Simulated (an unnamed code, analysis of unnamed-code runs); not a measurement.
# Where V_H puts its levels in the gap of MgH2 (P4_2/mnm)

Aim: at which Fermi levels does V_H in MgH2 (P4_2/mnm) change its charge? The model is a cell of 48 host atoms with 1 H taken out.

Main program and level: unnamed code; place-levels on PBEsol runs: charge-transition levels and formation energies with image-charge correction and potential alignment at the atomic sites.

## 1. The structure

The cell holds 47 atoms: 16 Mg and 31 H. Its edges and angles: a = 10.787 Å, b = 10.787 Å, c = 6.332 Å, α = 54.1°, β = 54.1°, γ = 71.9°. It derives from MgH2 (space group P4_2/mnm). Nearest the centre at fractional (0.223, 0.527, 0.750): Mg2 at 1.93 Å, Mg16 at 1.95 Å, Mg15 at 1.95 Å, H22 at 2.48 Å, H18 at 2.74 Å, H21 at 2.74 Å, H20 at 2.74 Å, H17 at 2.74 Å.

As a file:

```xyz
47
Lattice="0.0000 8.9544 6.0155 8.9544 0.0000 6.0155 4.4772 4.4772 0.0000" Properties=species:S:1:pos:R:3 pbc="T T T"
Mg    2.2386    2.2386    1.5039
Mg    6.7158    6.7158    4.5116
Mg    0.0000    0.0000    0.0000
Mg    4.4772    4.4772    3.0077
H     3.1141    3.1141    0.0000
H     3.1141    3.1141    3.0077
H     3.6017    5.3527    1.5039
H     3.6017    5.3527    4.5116
H     1.3631    1.3631    0.0000
H     5.8403    5.8403    3.0077
H     5.3527    3.6017    1.5039
H     5.3527    3.6017    4.5116
Mg    6.7158    2.2386    4.5116
Mg   11.1930    6.7158    7.5194
Mg    4.4772    0.0000    3.0077
Mg    8.9544    4.4772    6.0155
H     7.5913    3.1141    3.0077
H     7.5913    3.1141    6.0155
H     8.0789    5.3527    7.5194
H     5.8403    1.3631    3.0077
H    10.3175    5.8403    6.0155
H     9.8299    3.6017    4.5116
H     9.8299    3.6017    7.5194
Mg    2.2386    6.7158    4.5116
Mg    6.7158   11.1930    7.5194
Mg    0.0000    4.4772    3.0077
Mg    4.4772    8.9544    6.0155
H     3.1141    7.5913    3.0077
H     3.1141    7.5913    6.0155
H     3.6017    9.8299    4.5116
H     3.6017    9.8299    7.5194
H     1.3631    5.8403    3.0077
H     5.8403   10.3175    6.0155
H     5.3527    8.0789    4.5116
H     5.3527    8.0789    7.5194
Mg    6.7158    6.7158    7.5194
Mg   11.1930   11.1930   10.5271
Mg    4.4772    4.4772    6.0155
Mg    8.9544    8.9544    9.0232
H     7.5913    7.5913    6.0155
H     7.5913    7.5913    9.0232
H     8.0789    9.8299    7.5194
H     8.0789    9.8299   10.5271
H     5.8403    5.8403    6.0155
H    10.3175   10.3175    9.0232
H     9.8299    8.0789    7.5194
H     9.8299    8.0789   10.5271
```

Known beforehand: the electronic dielectric constant, (4.16, 4.16, 4.21), and the static one, (11.89, 11.89, 8.50), from a response run on this crystal (DFPT, PBEsol) at that run's own cell.

The cell's shortest repeat is 6.3 Å.

## 2. The runs of each charge state

Levels follow from differences of total energies between charge states, each relaxed by itself.

Each atom starts 0.05 Å or so off its site in a random direction: a symmetric start keeps its symmetry, and would miss off-centre moves and Jahn–Teller distortions. Forces are taken at the zone centre alone. The cell holds 1 electron fewer than the neutral one, with a uniform background that keeps it neutral on the whole.

The sampling was tested on the host first: at the k-points planned (1x1x1 Gamma-centred) its energy lies 0.003 eV an atom from the dense-mesh value, under the bound of 0.02 eV set for this test; that bounds the host's error, not the defect's.

One state's input; the others differ in charge, spin, start and seed, and in occupations where the table says so.

qp1.relax_smeared/input.yaml

```yaml
crystal:
  lattice:
    - [0.0, 4.47718515, 3.0077407]
    - [4.47718515, 0.0, 3.0077407]
    - [4.47718515, 4.47718515, 0.0]
  atoms:
    - { symbol: Mg, position: [0.25, 0.25, 0.25] }
    - { symbol: Mg, position: [0.75, 0.75, 0.75] }
    - { symbol: Mg, position: [0.0, 0.0, 0.0] }
    - { symbol: Mg, position: [0.5, 0.5, 0.5] }
    - { symbol: H, position: [0.0, 0.0, 0.69554375] }
    - { symbol: H, position: [0.5, 0.5, 0.19554375] }
    - { symbol: H, position: [0.44554375, 0.05445625, 0.75] }
    - { symbol: H, position: [0.94554375, 0.55445625, 0.25] }
    - { symbol: H, position: [0.0, 0.0, 0.30445625] }
    - { symbol: H, position: [0.5, 0.5, 0.80445625] }
    - { symbol: H, position: [0.05445625, 0.44554375, 0.75] }
    - { symbol: H, position: [0.55445625, 0.94554375, 0.25] }
  supercell: [2, 2, 1]
  defects: [{ vacancy: 18 }]
total_charge: 1
basis:
  ecutwfc: 420
  xc_grid: 2
hamiltonian:
  xc: pbesol
kpoints:
  mp_grid: { grid: [1, 1, 1] }
scf:
  occupations: { method: fermi_dirac, width: 0.01 }
  max_iter: 100
output:
  forces: true
  charged_corrections: { epsilon: [4.16, 4.16, 4.21], static_epsilon: [11.89, 11.89, 8.5] }
relax:
  f_tol: 0.01
  max_steps: 80
  random_displacement: { amplitude: 0.05, seed: 7 }
checkpoint:
  write: "../qp1.relax_smeared.run"
  compress: false
  write_wavefunctions: true
  write_every: 100000
```

The run is started by

```console
> dft run input.yaml --threads 4 --pin off --max-ram 7536MiB --backend cpu --events-out ev --progress --plain --runs-dir out
```

The run of this state that the levels use, under PBEsol:

qp1.point/input.yaml

```yaml
crystal:
  checkpoint: "../qp1.relax_smeared.run"
  host: checkpoint
total_charge: 1
basis:
  ecutwfc: 420
  xc_grid: 2
hamiltonian:
  xc: pbesol
kpoints:
  mp_grid: { grid: [1, 1, 1] }
scf:
  occupations: { method: fermi_dirac, width: 0.01 }
  max_iter: 100
output:
  forces: true
  eigenvalues: true
  charged_corrections:
    epsilon: [4.16, 4.16, 4.21]
    static_epsilon: [11.89, 11.89, 8.5]
    defect_position: [0.222772, 0.527228, 0.75]
  eigenstates: { localisation: true }
  populations: true
  band_densities: [{ bands: [v1, v1] }, { bands: [c1, c1] }]
  write_density: true
  write_potential: true
  volumetric_format: npy
checkpoint:
  read: "../qp1.relax_smeared.run"
  write: "../qp1.point.run"
  compress: false
  write_wavefunctions: false
  write_every: 100000
```

Relaxations under PBEsol at the zone centre alone; times on 4 threads of Intel Xeon Platinum 8488C (Sapphire Rapids), shared host:

```csv
charge,moment (μB),occupations,outcome,steps,largest displacement against the far atoms (Å),time
+1,0,fermi-dirac,converged,6,0.35,5.3 s
0,1,fermi-dirac,converged,5,0.04,7.2 s
```

Single points under PBEsol at the zone centre alone; times on 4 threads of Intel Xeon Platinum 8488C (Sapphire Rapids), shared host:

```csv
charge,moment (μB),occupations,outcome,time
+1,0,fermi-dirac,converged,1 s
0,1,fermi-dirac,converged,4.3 s
```

Distances (Å) from the ideal centre to the nearest atoms after relaxation with PBEsol:

```csv
charge,moment (μB),1.,2.,3.,4.,5.,6.
0,1,Mg 1.91,Mg 1.95,Mg 1.95,H 2.45,H 2.71,H 2.71
+1,0,Mg 2.19,H 2.26,Mg 2.26,Mg 2.27,H 2.59,H 2.59
```

## 3. Placing the levels, PBEsol

A charged cell interacts with its images and the background, and its potential has another zero than the host's. place-levels removes the first by a point-charge model, screened by the static dielectric constant since the ions have relaxed around the charge, and the second by comparing potentials at atoms far from the defect.

The host is a run of the defect-free crystal in the same cutoffs, grids and k-points, so that basis and sampling errors cancel in part in the differences. Its band edges come from a run of the primitive cell that searches the zone for them. Chemical potentials are energies per atom of H (H2 molecule), run with the same functional and cutoff.

levels.point.yaml

```yaml
host:
  run: host.point.run
  levels_from: { run: edges.point.run }
states: [qp1.point.run, q0_M1.point.run]
geometry_from:
  qp1.point.run: qp1.relax_smeared.run
  q0_M1.point.run: q0_M1.relax_smeared.run
  host.point.run: host.relax.run
chemical_potentials:
  H:
    energy: -15.609288
    dataset: "<sha256 of the dataset>"
epsilon: [4.16, 4.16, 4.21]
static_epsilon: [11.89, 11.89, 8.5]
vertical:
  - { from: qp1.point.run, to: qp1.point_neutral.run }
```

The run is started by

```console
> dft place-levels levels.point.yaml -- --threads 4 --pin off --max-ram 7536MiB
```

Output:

```text
[... repeated set-up lines and file paths are left out, and long positions are rounded to six places ...]
(+1/0) 2.528 eV above the valence edge, 0.970 eV under the conduction edge
formation energy of charge +1: -1.158 eV with the Fermi level at the valence edge
formation energy of charge 0: +1.370 eV with the Fermi level at the valence edge
vertical +1 to 0: no energy, since no alignment is typed
  the change from vertical[0].from (qp1.point.run) to vertical[0].to (qp1.point_neutral.run): by its potential at epsilon [4.16, 4.16, 4.21] it stands at 0.176 0.573 0.750, with an rms radius of about 2.6 Å (1.7 1.7 0.8 Å across the planes of the cell's [...]
  edges by pbesol of host.levels_from (edges.point.run), its mesh sampled to repeats of 26.86 Å (the valence edge +0.034 eV and the conduction edge -0.212 eV from those of the host's own run), gap 3.499 eV; the host is sampled to repeats of 6.33 Å
  the defect's cells are sampled to repeats of 6.33 Å, like sampling
  charge +1: -31089.7154 eV with its correction of +0.268 eV, at epsilon [11.89, 11.89, 8.5], aligned at sites: +0.0363 eV, mean over 33 atomic sites at or beyond 3.17 Å from the host's site at [0.2216, 0.5284, 0.7500] by the defect at [0.2228, 0.5272, [...]
  charge 0: +0.000 eV for its dipole among its images, +0.000 omitted
  of states[0] (qp1.point.run): it parts from the run at its places by a charge that spreads by about 1.7 Å along one vector (1.5 Å or more is wide), by its potential at epsilon [4.16, 4.16, 4.21], taken for that of held ions (one typed too small widens it), [...]
  of states[1] (q0_M1.point.run): its only k-point is the zone centre, where a defect's energies can be off by tenths of an eV or more: see "From the zone centre to a mesh" in the quickstart; [...]
  of vertical[0].from (qp1.point.run): its only k-point is the zone centre, where a defect's energies can be off by tenths of an eV or more: see "From the zone centre to a mesh" in the quickstart; [...]
  of vertical[0].to (qp1.point_neutral.run): its only k-point is the zone centre, where a defect's energies can be off by tenths of an eV or more: see "From the zone centre to a mesh" in the quickstart
```

The job ended after 0.15 s (4 threads of Intel Xeon Platinum 8488C (Sapphire Rapids), shared host).

Levels between the charges placed, in eV above the valence top:

```csv
,gap (eV),(+1/0)
PBEsol,3.50,2.53
```

Corrections by state:

```csv
charge,moment (μB),image terms and alignment (eV),band filling (eV),ε used,"over the lowest of its charge, as the program ranks them, band filling apart (eV)"
+1,0.0,0.268,-,"principal values (8.50, 11.89, 11.89)",0.000
0,1.0,0.000,-,-,0.000
```

The charged structures listed were also run neutral, and place-levels reads from each pair, by the potential or the spins, how wide the charge is by which they differ; that can be the carrier of either run.

```csv
charge,rms radius (Å),spread where it is widest against the cell (Å),wide from (Å),reading
+1,2.6,1.72,1.51,wide
```

The neutral runs of these pairs need not share the spin of the lowest neutral state, and very wide values only mean spread over the cell.

From the program's caveats on the states, each cut to its opening words:

- charge +1: it parts from the run at its places by a charge that spreads by about 1.7 Å along one vector (1.5 Å or more is wide), by its potential at epsilon [4.16, 4.16, [...]
- charge +1, 0 (1 μB): its only k-point is the zone centre, where a defect's energies can be off by tenths of an eV or more
- charge +1: the far atoms show a dipole or second moment of the defect's charge, for which the correction takes or leaves out 0.08 eV: further moments aren't read, and the [...]
- charge 0 (1 μB): its displacements don't fall off away from the defect: farther atoms stand 0.012 Å off the host's places
- charge 0 (1 μB): flagged: stability check not made

The host's formation energy from the elements is -0.207 eV per atom; it sets how far the chemical potentials can move.

Limit set by the element alone; other compounds of these elements are not counted. Chemical potentials from the elements' reference states: H 0.00 eV, Mg -0.62 eV. Formation energies (H-rich), with the Fermi level at the valence top and at the conduction bottom (gap 3.50 eV):

```csv
charge,at valence top (eV),at conduction bottom (eV),correction included (eV)
+1,-1.16,2.34,0.27
0,1.37,1.37,0.00
```

(Fermi level (eV), lowest formation energy (eV)): (0.00, -1.16), (0.32, -0.84), (0.64, -0.52), (0.95, -0.20), (1.27, 0.11), (1.59, 0.43), (1.91, 0.75), (2.23, 1.07), (2.55, 1.37), (2.86, 1.37), (3.18, 1.37), (3.50, 1.37)

Limit set by the element alone; other compounds of these elements are not counted. Chemical potentials from the elements' reference states: Mg 0.00 eV, H -0.31 eV. Formation energies (Mg-rich), with the Fermi level at the valence top and at the conduction bottom (gap 3.50 eV):

```csv
charge,at valence top (eV),at conduction bottom (eV),correction included (eV)
+1,-1.47,2.03,0.27
0,1.06,1.06,0.00
```

```tsv
Fermi level (eV)	lowest formation energy (eV)
0.00	-1.47
0.32	-1.15
0.64	-0.83
0.95	-0.52
1.27	-0.20
1.59	0.12
1.91	0.44
2.23	0.76
2.55	1.06
2.86	1.06
3.18	1.06
3.50	1.06
```

## 4. What came out

| Property | Result |
| --- | --- |
| gap of the host | 3.50 eV (PBEsol) |
| level (plus 1/0) | 2.53 eV above the valence top |
| lowest of the charges placed, just above the valence top (0.02 eV) | +1 |
| lowest of the charges placed, just below the conduction bottom (0.02 eV) | 0 |
| lowest formation energy at mid-gap of the charges run, H-rich | 0.59 eV |
| lowest formation energy at mid-gap of the charges run, Mg-rich | 0.28 eV |

Of the charges placed (0 and +1), the lowest changes at 2.53 eV (+1/0) above the valence top, in a gap of 3.50 eV. Charges above +1 and below 0 were not placed, so these runs say nothing of levels that involve them. States placed: +1 at 0 μB; 0 at 1 μB. Other spin states or structures, where not listed, weren't placed. Limits: sampling at the zone centre alone can move energies of charged and open-shell states by tenths of an eV or more in cells of this size; the images are only 6.3 Å apart; PBEsol makes the gap too small and tends to spread out bound carriers.

[Logs are printed without paths, hosts, clocks, repeated set-up lines and the standing remarks that a program may print on its own settings, such as how far it seeks lower states.]

[Hosts, paths, dates, database ids (printed as entryN), source tags and the programs' standing remarks are cut or masked in the printed files.]

[Where a table of states has a column of steps, it counts the stored structures, which are thinned; the runs took as many ionic steps or more.]

[A defect's name tells the site on which it was built; relaxed atoms can leave that site.]

[For some hosts the program warned that the k-mesh of the response run may be too coarse for force constants and the static dielectric constant; such warnings are not shown here.]
